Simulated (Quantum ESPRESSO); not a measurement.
# F K-edge XANES of CaF2 (Fluorite, Fm-3m), part 2 of 4

Aim: the near-edge shape at the F K edge of CaF2 (Fluorite, Fm-3m), and what the core hole does to it.

Quantum ESPRESSO 7.5; X-ray absorption near-edge structure, plane-wave PAW PBE, one-electron final states by a Lanczos continued fraction.

So far. Step 2 (The field without a hole): The mesh shows a gap of 7.29 eV, so the hole is first treated in a charged cell, without the excited electron. Step 3 (Spectrum without a core hole, F atom 2): Main maxima below 24 eV (height): 1.3 eV (1.22), 3.7 eV (2.30), 7.3 eV (1.23), 8.1 eV (1.22), 10.3 eV (1.46) and 18.3 eV (1.24). A K edge sees empty p states on the absorber.

### Step 6. The atom with a core hole

Level of this step: all-electron atom with a core hole and its PAW potential, PBE, scalar-relativistic (Quantum ESPRESSO).

The final state has one core electron fewer, so a PAW data set is made for an atom with that hole.

The input, F.pbe-n-kjpaw-1sch.ld1.in:

```
&input
   title='F', zed=9., rel=1, iswitch=3, dft='PBE',
   config='1s1 2s2 2p6'
/
&inputp
   file_pseudopw='F.pbe-n-kjpaw-1sch.UPF', author='',
   lpaw=.true.,
   pseudotype=3,
   lloc=-1,
   rcloc=0.9,
   which_augfun='PSQ',
   rmatch_augfun_nc=.true.,
   nlcc=.true.,
   new_core_ps=.true.,
   rcore=0.7,
   tm=.true.,
   zval=8,
   lgipaw_reconstruction=.true., use_paw_as_gipaw=.true.
/
4
2S  1  0  2.00  0.00  1.00  1.30  0.0
2S  1  0  0.00  0.40  1.00  1.30  0.0
2P  2  1  6.00  0.00  0.90  1.40  0.0
2P  2  1  0.00  0.15  0.90  1.40  0.0
```

On the command line:

```bash
$ ld1.x < F.pbe-n-kjpaw-1sch.ld1.in > F.pbe-n-kjpaw-1sch.ld1.out
```

The program printed:

```text
     [... banner and references ...]
PAW data will be used for GIPAW calculation
     --------------------------- All-electron run ----------------------------

     F
     scalar relativistic calculation

     atomic number is  9.00
     dft =PBE   lsd =0 sic =0 latt =0  beta=0.20 tr2=1.0E-14
     Exchange-correlation= PBE
                           (   1   4   3   4   0   0   0)
     mesh =1105 r(mesh) =  99.76081 a.u. xmin = -7.00 dx = 0.01250
     1 Ry =  13.60569312 eV, c = 137.03599908

     n l     nl                  e(Ry)          e(Ha)          e(eV)
     1 0     1S 1( 1.00)       -53.7176       -26.8588      -730.8650
     2 0     2S 1( 2.00)        -2.3873        -1.1937       -32.4815
     2 1     2P 1( 6.00)        -1.0158        -0.5079       -13.8204

     final scf error:  9.3E-16 reached in  26 iterations

     Etot =    -149.136729 Ry,     -74.568364 Ha,   -2029.108564 eV

     Ekin =     148.815989 Ry,      74.407994 Ha,    2024.744676 eV
     Encl =    -370.415504 Ry,    -185.207752 Ha,   -5039.759674 eV
     Eh   =      89.485097 Ry,      44.742548 Ha,    1217.506763 eV
     Exc  =     -17.022310 Ry,      -8.511155 Ha,    -231.600329 eV

     normalization and overlap integrals

     s(1S/1S) =  1.000000  <r> =   0.1706  <r2> =    0.0392  r(max) =   0.1111
     s(1S/2S) = -0.000309
     s(2S/2S) =  1.000000  <r> =   0.9474  <r2> =    1.0970  r(max) =   0.7155
     s(2P/2P) =  1.000000  <r> =   0.9769  <r2> =    1.2797  r(max) =   0.6236

     ------------------------ End of All-electron run ------------------------

     --------------------- Generating PAW atomic setup --------------------

      Generating local potential from pseudized AE potential:
      Matching radius rcloc =   0.9000

[...]
(   1   4   3   4   0   0   0)
     mesh =1105 r(mesh) =  99.76081 a.u. xmin = -7.00 dx = 0.01250
     1 Ry =  13.60569312 eV, c = 137.03599908

     n l     nl                  e(Ry)          e(Ha)          e(eV)
[...]
final scf error:  9.3E-16 reached in  26 iterations

     Etot =    -149.136729 Ry,     -74.568364 Ha,   -2029.108564 eV

     Ekin =     148.815989 Ry,      74.407994 Ha,    2024.744676 eV
     Encl =    -370.415504 Ry,    -185.207752 Ha,   -5039.759674 eV
     Eh   =      89.485097 Ry,      44.742548 Ha,    1217.506763 eV
     Exc  =     -17.022310 Ry,      -8.511155 Ha,    -231.600329 eV

     normalization and overlap integrals

     s(1S/1S) =  1.000000  <r> =   0.1706  <r2> =    0.0392  r(max) =   0.1111
     s(1S/2S) = -0.000309
     s(2S/2S) =  1.000000  <r> =   0.9474  <r2> =    1.0970  r(max) =   0.7155
     s(2P/2P) =  1.000000  <r> =   0.9769  <r2> =    1.2797  r(max) =   0.6236

     ------------------------ End of All-electron run ------------------------

     ---------------------- Testing the pseudopotential ----------------------

     F
     scalar relativistic calculation

     atomic number is  9.00   valence charge is  8.00
     dft = SLA  PW   PBX  PBC   lsd =0 sic =0 latt =0  beta=0.20 tr2=1.0E-14
     mesh =1105 r(mesh) =  99.76081 xmin = -7.00 dx = 0.01250

     n l     nl             e AE (Ry)        e PS (Ry)    De AE-PS (Ry)
     1 0     2S   1( 2.00)       -2.38734       -2.38734        0.00000
     2 1     2P   1( 6.00)       -1.01578       -1.01578        0.00000

     eps = 4.1E-17  iter =  4

     Etot =    -149.136729 Ry,     -74.568364 Ha,   -2029.108564 eV
     Etotps =   -73.600392 Ry,     -36.800196 Ha,   -1001.384345 eV

     Ekin =      70.206890 Ry,      35.103445 Ha,     955.213402 eV
     Encl =    -188.305643 Ry,     -94.152822 Ha,   -2562.028797 eV
     Ehrt =      61.520669 Ry,      30.760335 Ha,     837.031343 eV
     Ecxc =     -17.022308 Ry,      -8.511154 Ha,    -231.600293 eV
     (Ecc =      -0.030274 Ry,      -0.015137 Ha,      -0.411898 eV)

     ---------------------- End of pseudopotential test ----------------------
```

It took 0.66 s on 1 MPI rank of Arm Neoverse V1, shared host; peak memory 0.12 GiB.

Removing the core electron and adding it to the valence shell costs the free atom 685.1 eV.

### Step 7. Supercell with FCH, F atom 2

The holes are 5.5 Å apart. The excited electron is left out and a uniform background balances the charge.

The input, scf.in:

```
&control
   calculation='scf', prefix='x', pseudo_dir='../pp', outdir='tmp', tprnfor=.true.
/
&system
   ibrav=0, nat=12, ntyp=3, nbnd=52
   ecutwfc=57, ecutrho=360
   occupations='fixed'
   tot_charge=1
/
&electrons
   conv_thr=1.2e-07, electron_maxstep=120
   mixing_beta=0.5
/
ATOMIC_SPECIES
Ca 1.0 Ca.pbe-spn-kjpaw.UPF
F0 1.0 F.pbe-n-kjpaw-1sch.UPF
F 1.0 F.pbe-n-kjpaw.UPF
CELL_PARAMETERS angstrom
  0.00000000 -5.46200000 0.00000000
  -5.46200000 0.00000000 0.00000000
  0.00000000 0.00000000 -5.46200000
ATOMIC_POSITIONS crystal
Ca   0.00000000 0.00000000 0.00000000
Ca   0.50000000 0.00000000 0.50000000
Ca   0.00000000 0.50000000 0.50000000
Ca   0.50000000 0.50000000 0.00000000
F0   0.25000000 0.25000000 0.25000000
F    0.75000000 0.25000000 0.75000000
F    0.25000000 0.75000000 0.75000000
F    0.75000000 0.75000000 0.25000000
F    0.75000000 0.75000000 0.75000000
F    0.25000000 0.75000000 0.25000000
F    0.75000000 0.25000000 0.25000000
F    0.25000000 0.25000000 0.75000000
K_POINTS automatic
4 4 4 0 0 0
```

On the command line:

```bash
$ OMP_NUM_THREADS=1 mpirun --oversubscribe --bind-to none -np 4 pw.x -nk 4 -in scf.in > scf.out
```

The program printed:

```text
     [... banner and references ...]
[banner, memory and clock lines left out]
using ibrav=0 with symmetry is DISCOURAGED, use correct ibrav instead

     G-vector sticks info

     bravais-lattice index     =            0
     lattice parameter (alat)  =      10.3217  a.u.
     unit-cell volume          =    1099.6429 (a.u.)^3
     number of atoms/cell      =           12
     number of atomic types    =            3
     number of electrons       =        96.00
     number of Kohn-Sham states=           52
     kinetic-energy cutoff     =      57.0000  Ry
     charge density cutoff     =     360.0000  Ry
     scf convergence threshold =      1.2E-07
     mixing beta               =       0.5000
     number of iterations used =            8  plain     mixing
     Exchange-correlation= SLA  PW   PBX  PBC
                           (   1   4   3   4   0   0   0)

     celldm(1)=  10.321684  celldm(2)=   0.000000  celldm(3)=   0.000000
     celldm(4)=   0.000000  celldm(5)=   0.000000  celldm(6)=   0.000000

     crystal axes: (cart. coord. in units of alat)
               a(1) = (   0.000000  -1.000000   0.000000 )
               a(2) = (  -1.000000   0.000000   0.000000 )
               a(3) = (   0.000000   0.000000  -1.000000 )

     reciprocal axes: (cart. coord. in units 2 pi/alat)
               b(1) = ( -0.000000 -1.000000 -0.000000 )
               b(2) = ( -1.000000 -0.000000 -0.000000 )
               b(3) = ( -0.000000 -0.000000 -1.000000 )

     PseudoPot. #1 for Ca:     Pseudo is Projector augmented-wave + core cor, Zval = 10.0

     ../pp/F.pbe-n-kjpaw-1sch.UPF
     Pseudo is Projector augmented-wave + core cor, Zval =  8.0
     Shape of augmentation charge: PSQ
[...]
estimated scf accuracy    <       0.00000486 Ry

     iteration # 11     ecut=    57.00 Ry     beta= 0.50
     Davidson diagonalization with overlap
     ethr =  5.06E-09,  avg # of iterations =  5.2

     End of self-consistent calculation

          k =-0.0000-0.0000-0.0000 (  8025 PWs)   bands (ev):

   -32.5394 -32.4890 -32.4890 -32.4890 -25.7078 -16.6724 -16.6724 -16.3158
   -15.9559 -15.6175 -15.6175 -15.1400 -13.7114 -13.7114 -13.7114 -13.5049
   -13.5049 -13.5049 -13.4298 -13.4298 -13.4298 -13.0182 -12.7108 -12.7108
    -6.9290  -6.9290  -6.9290   1.2155   1.2155   1.2155   1.9069   1.9069
     1.9069   2.0471   2.0471   2.0471   2.3830   2.3830   2.3830   3.4575
     3.4575   3.4575   3.6399   3.6399   3.6399   3.9714   3.9714   3.9714
    10.4632  11.5259  11.5259  11.5259

     [... bands of 9 further k-points ...]

     highest occupied, lowest unoccupied level (ev):     3.9714   10.4632

!    total energy              =   -1025.70126386 Ry
     total all-electron energy =     -6993.210717 Ry
     estimated scf accuracy    <       0.00000010 Ry

     The total energy is the sum of the following terms:
     one-electron contribution =    -278.03053544 Ry
     hartree contribution      =     193.24628918 Ry
     xc contribution           =    -127.85909294 Ry
     ewald contribution        =    -489.73352031 Ry
     one-center paw contrib.   =    -323.32440435 Ry

     convergence has been achieved in  11 iterations

     Forces acting on atoms (cartesian axes, Ry/au):

     atom    1 type  1   force =     0.05430735    0.05430735    0.05430735
     atom    2 type  1   force =     0.05430735   -0.05430735   -0.05430735
     atom    3 type  1   force =    -0.05430735    0.05430735   -0.05430735
[...]
atom   11 type  3   force =    -0.00000000   -0.00000000   -0.00000000
     atom   12 type  3   force =    -0.00000000   -0.00000000   -0.00000000

     Total force =     0.188126     Total SCF correction =     0.001016

     XML data file, charge density, pseudopotentials, collected wavefunctions
```

The job ended after 50 s (4 MPI ranks; peak memory 0.27 GiB; 3.3 min of CPU time).

Energy with the hole: -95147.479 eV, cores included.

### Step 8. Spectrum with FCH, F atom 2

The Lanczos recursion gives the spectrum without computing empty bands; each polarisation needs a run of its own on the full k mesh. xe0 is set between filled and empty states, and states below it are cut. The file of filecore holds the core orbital, taken from the hole-free data set.

The input, xspectra.in:

```
&input_xspectra
   calculation='xanes_dipole', edge='K'
   prefix='x', outdir='tmp', xiabs=2, xe0=7.2173
   xonly_plot=.false., x_save_file='xanes.sav'
   xniter=3000, xcheck_conv=20, xerror=0.005
   xcoordcrys=.false., xepsilon(1)=1, xepsilon(2)=0, xepsilon(3)=0
/
&plot
   xnepoint=413, xemin=-10, xemax=45, terminator=.true., cut_occ_states=.true.
   xgamma=0.4
/
&pseudos
   filecore='../F.wfc'
/
&cut_occ
   cut_desmooth=0.1, cut_stepl=0.05, cut_stepu=0.05, cut_ierror=1e-5
/
4 4 4 0 0 0
```

On the command line:

```bash
$ OMP_NUM_THREADS=1 mpirun --oversubscribe --bind-to none -np 4 xspectra.x -nk 4 -in xspectra.in > xspectra.out
```

The program printed:

```text
     [... banner and references ...]
Reading input_file

     calculation: xanes_dipole

     xepsilon  [cartesian coordinates]:   1.000000   0.000000   0.000000

     xonly_plot: FALSE
        => complete calculation: Lanczos + spectrum plot

     filecore (core-wavefunction file): ../F.wfc

     main plot parameters:
        cut_occ_states: TRUE
        gamma_mode:  constant
        -> using xgamma [eV]:  0.40
        xemin [eV]: -10.00
        xemax [eV]:  45.00
        xnepoint:  413
        xe0 [eV]:   7.217300 (energy zero read in input file)

     WARNING: variable ef_r is obsolete

                      Reading SCF save directory: x.save

     tmp/x.save/

     Exchange-correlation= PBE
                           (   1   4   3   4   0   0   0)

     G-vector sticks info

                           Getting the Fermi energy

     From SCF save directory:
        ehomo [eV]:    3.9714 (highest occupied level)
        elumo [eV]:   10.4632 (lowest occupied level)
        ef    [eV]:    3.9714

     -> ef (in eV) will be written in x_save_file

                           Energy zero of the spectrum

     -> ef will NOT be used as energy zero of the spectrum
       (because xe0 read in input file)

     G-vector sticks info

     bravais-lattice index     =            0
     lattice parameter (alat)  =      10.3217  a.u.
     unit-cell volume          =    1099.6429 (a.u.)^3
     number of atoms/cell      =           12
     number of atomic types    =            3
     number of electrons       =        96.00
     number of Kohn-Sham states=           52
     kinetic-energy cutoff     =      57.0000  Ry
     charge density cutoff     =     360.0000  Ry
     Exchange-correlation= PBE
                           (   1   4   3   4   0   0   0)

     celldm(1)=  10.321684  celldm(2)=   0.000000  celldm(3)=   0.000000
     celldm(4)=   0.000000  celldm(5)=   0.000000  celldm(6)=   0.000000

     crystal axes: (cart. coord. in units of alat)
               a(1) = (   0.000000  -1.000000   0.000000 )
               a(2) = (  -1.000000   0.000000   0.000000 )
               a(3) = (   0.000000   0.000000  -1.000000 )

     reciprocal axes: (cart. coord. in units 2 pi/alat)
               b(1) = ( -0.000000 -1.000000 -0.000000 )
               b(2) = ( -1.000000 -0.000000 -0.000000 )
               b(3) = ( -0.000000 -0.000000 -1.000000 )

     PseudoPot. #1 for Ca:     Pseudo is Projector augmented-wave + core cor, Zval = 10.0

     ../pp/F.pbe-n-kjpaw-1sch.UPF
     Pseudo is Projector augmented-wave + core cor, Zval =  8.0
     Shape of augmentation charge: PSQ
     Using radial grid of 1105 points,  4 beta functions with:
                l(1) =   0
                l(2) =   0
                l(3) =   1
                l(4) =   1
     Q(r) pseudized with 0 coefficients

     ../pp/F.pbe-n-kjpaw.UPF
     Pseudo is Projector augmented-wave + core cor, Zval =  7.0
     Shape of augmentation charge: PSQ
     Using radial grid of 1105 points,  4 beta functions with:
                l(1) =   0
                l(2) =   0
                l(3) =   1
                l(4) =   1
     Q(r) pseudized with 0 coefficients

     atomic species   valence    mass     pseudopotential
     Ca               10.00     1.00000     Ca( 1.00)
     F0                8.00     1.00000     F ( 1.00)
     F                 7.00     1.00000     F ( 1.00)

     24 Sym. Ops. (no inversion) found

   Cartesian axes

     site n.     atom                  positions (alat units)
         1        Ca     tau(   1) = (   0.0000000   0.0000000   0.0000000  )
         2        Ca     tau(   2) = (   0.0000000  -0.5000000  -0.5000000  )
         3        Ca     tau(   3) = (  -0.5000000   0.0000000  -0.5000000  )
         4        Ca     tau(   4) = (  -0.5000000  -0.5000000   0.0000000  )
         5        F0     tau(   5) = (  -0.2500000  -0.2500000  -0.2500000  )
         6        F      tau(   6) = (  -0.2500000  -0.7500000  -0.7500000  )
         7        F      tau(   7) = (  -0.7500000  -0.2500000  -0.7500000  )
[...]
k(    3) = (  -0.0000000  -0.0000000  -0.5000000), wk =   0.0312500
        k(    4) = (  -0.0000000  -0.0000000  -0.7500000), wk =   0.0312500
        k(    5) = (  -0.2500000  -0.0000000  -0.0000000), wk =   0.0312500
[...]
k(   62) = (  -0.7500000  -0.7500000  -0.2500000), wk =   0.0312500
        k(   63) = (  -0.7500000  -0.7500000  -0.5000000), wk =   0.0312500
        k(   64) = (  -0.7500000  -0.7500000  -0.7500000), wk =   0.0312500

     Dense  grid:   126923 G-vectors     FFT dimensions: (  64,  64,  64)

     Smooth grid:    63989 G-vectors     FFT dimensions: (  50,  50,  50)

     The potential is recalculated from file :
     tmp/x.save/charge-density

     Starting wfcs are   64 atomic wfcs
     Checking if some PAW data can be deallocated...

               Reading core wavefunction file for the absorbing atom

     ../F.wfc successfully read

                              Attributing the PAW radii
                     for the absorbing atom [units: Bohr radius]

        PAW proj 1: r_paw(l= 0)= 1.95  (1.5*r_cut)
        PAW proj 2: r_paw(l= 0)= 1.95  (1.5*r_cut)
        PAW proj 3: r_paw(l= 1)= 2.10  (1.5*r_cut)
        PAW proj 4: r_paw(l= 1)= 2.10  (1.5*r_cut)

        NB: The calculation will not necessary use all these r_paw values.
            - For a edge in the electric-dipole approximation,
              only the r_paw(l=1) values are used.
            - For a K edge in the electric-quadrupole approximation,
              only the r_paw(l=2) values are used.

            - For a L2 or L3 edge in the electric-quadrupole approximation,

              all projectors (s, p and d) are used.

                          Starting XANES calculation
                     in the electric dipole approximation

     Method of calculation based on the Lanczos recursion algorithm
        - STEP 1: Construction of a kpoint-dependent Lanczos basis,
          in which the Hamiltonian is tridiagonal (each 'iter'
          corresponds to the calculation of one more Lanczos vector)
        - STEP 2: Calculation of the cross-section as a continued fraction
          averaged over the k-points.

     ... Begin STEP 1 ...

        Radial transition matrix element(s) used in the calculation of the
        initial vector of the Lanczos basis (|tilde{phi}_abs> normalized)
        | For PAW proj. (l=1) #1: radial matrix element =   0.145259052
        | For PAW proj. (l=1) #2: radial matrix element =   0.191705787

NB: the    16 k-point are not all listed below because npool=  4
        |-------------------------------------------------------------
        ! k-point #     1:  (-0.0000, -0.0000, -0.0000),  0.0312,   1
        |-------------------------------------------------------------
 okvan= T
        |   Norm of the initial Lanczos vector: 0.81894407E-01
        |   Estimated error at iter     20:   1.00000732
        |   Estimated error at iter     40:   0.30243781
        |   Estimated error at iter     60:   0.14518920
        |   Estimated error at iter     80:   0.07175706
        |   Estimated error at iter    100:   0.12975500
[...]
!   => CONVERGED at iter    240 with error=  0.00452615
        |-------------------------------------------------------------
        ! k-point #     2:  (-0.0000, -0.0000, -0.2500),  0.0312,   1
        |-------------------------------------------------------------
 okvan= T
        |   Norm of the initial Lanczos vector: 0.81896428E-01
[...]
!   => CONVERGED at iter    340 with error=  0.00331004
        |-------------------------------------------------------------
     [... 13 further k-points ...]
        ! k-point #    16:  (-0.7500, -0.0000, -0.7500),  0.0312,   1
        |-------------------------------------------------------------
 okvan= T
        |   Norm of the initial Lanczos vector: 0.81875311E-01
[...]
|   Estimated error at iter    360:   0.01037262
        |   Estimated error at iter    380:   0.00923777
        |   Estimated error at iter    400:   0.00557457
        !   => CONVERGED at iter    420 with error=  0.00404300

     Results of STEP 1 successfully written in x_save_file
     x_save_file name:
     ->  xanes.sav
     x_save_file version:  2

     ... End STEP 1 ...

     ... Begin STEP 2 ...

     The spectrum is calculated using the following parameters:
        xe0 [eV]:    7.2173
        the occupied states are elimintate from the spectrum
        xemin [eV]: -10.00
        xemax [eV]:  45.00
        xnepoint:  413
        constant broadening parameter [eV]:    0.400
        Core level energy [eV]:  -696.7
         (from electron binding energy of neutral atoms in X-ray data booklet)

     Cross-section successfully written in xanes.dat

     ... End STEP 2 ...

                                END JOB XSpectra
```

It took 54 s on 4 MPI ranks; peak memory 0.2 GiB; 3.6 min of CPU time.

The F K spectrum, F atom 2, full core hole (charged cell) (energy from the lowest empty level; intensity scaled to a mean of 1 over the first 20 eV; the points at xe0, where the cut of filled states can leave a spike, are interpolated):

```tsv
E (eV)	intensity
-2.0	0.06
-1.0	0.10
0.0	0.23
1.0	1.10
2.0	1.29
3.0	1.72
4.0	1.36
5.0	0.63
6.0	0.61
7.0	1.31
8.0	1.25
9.0	0.96
10.0	1.20
11.0	1.08
12.0	0.76
13.0	0.78
14.0	0.80
15.0	0.79
16.0	0.71
17.0	0.77
18.0	1.33
19.0	0.71
20.0	0.55
21.0	0.46
22.0	0.44
23.0	0.33
24.0	0.49
25.0	0.78
26.0	1.09
27.0	0.90
28.0	1.39
29.0	1.25
30.0	0.93
31.0	0.89
32.0	0.86
```

Main maxima below 24 eV (height): 1.4 eV (1.92), 3.4 eV (2.28), 7.4 eV (1.65), 10.5 eV (1.27), 15.5 eV (0.94) and 17.9 eV (1.38). 

The hole costs E(hole) − E(ground) = 685.55 eV, and the lowest empty level of the hole cell lies at 10.46 eV, which puts the zero at 696.02 eV. One term is added: -9.97 eV, since the hole is spin-paired here and a spin-polarised one costs that much less in the free atom (computed apart). The photon energy is then 686.05 eV. The functional and the charged cell's background leave an error of a few eV in such absolute values.

[end of part 2 of 4]

[Banner, clock and machine lines of the logs are left out without a mark of their own.]

[Logs are printed without paths, hosts, clocks, repeated set-up lines and the standing remarks that a program may print on its own settings, such as how far it seeks lower states.]

[Hosts, paths, dates, database ids (printed as entryN), source tags and the programs' standing remarks are cut or masked in the printed files.]

[Lists of maxima count a maximum above −3 eV only where it reaches 4 % of the highest in the window and stands out from its surroundings by 2 % of it (1.5 % where it reaches 55 %); shoulders and weaker maxima are passed over, and of the rest the first, up to two pre-edge ones and the few strongest are named.]
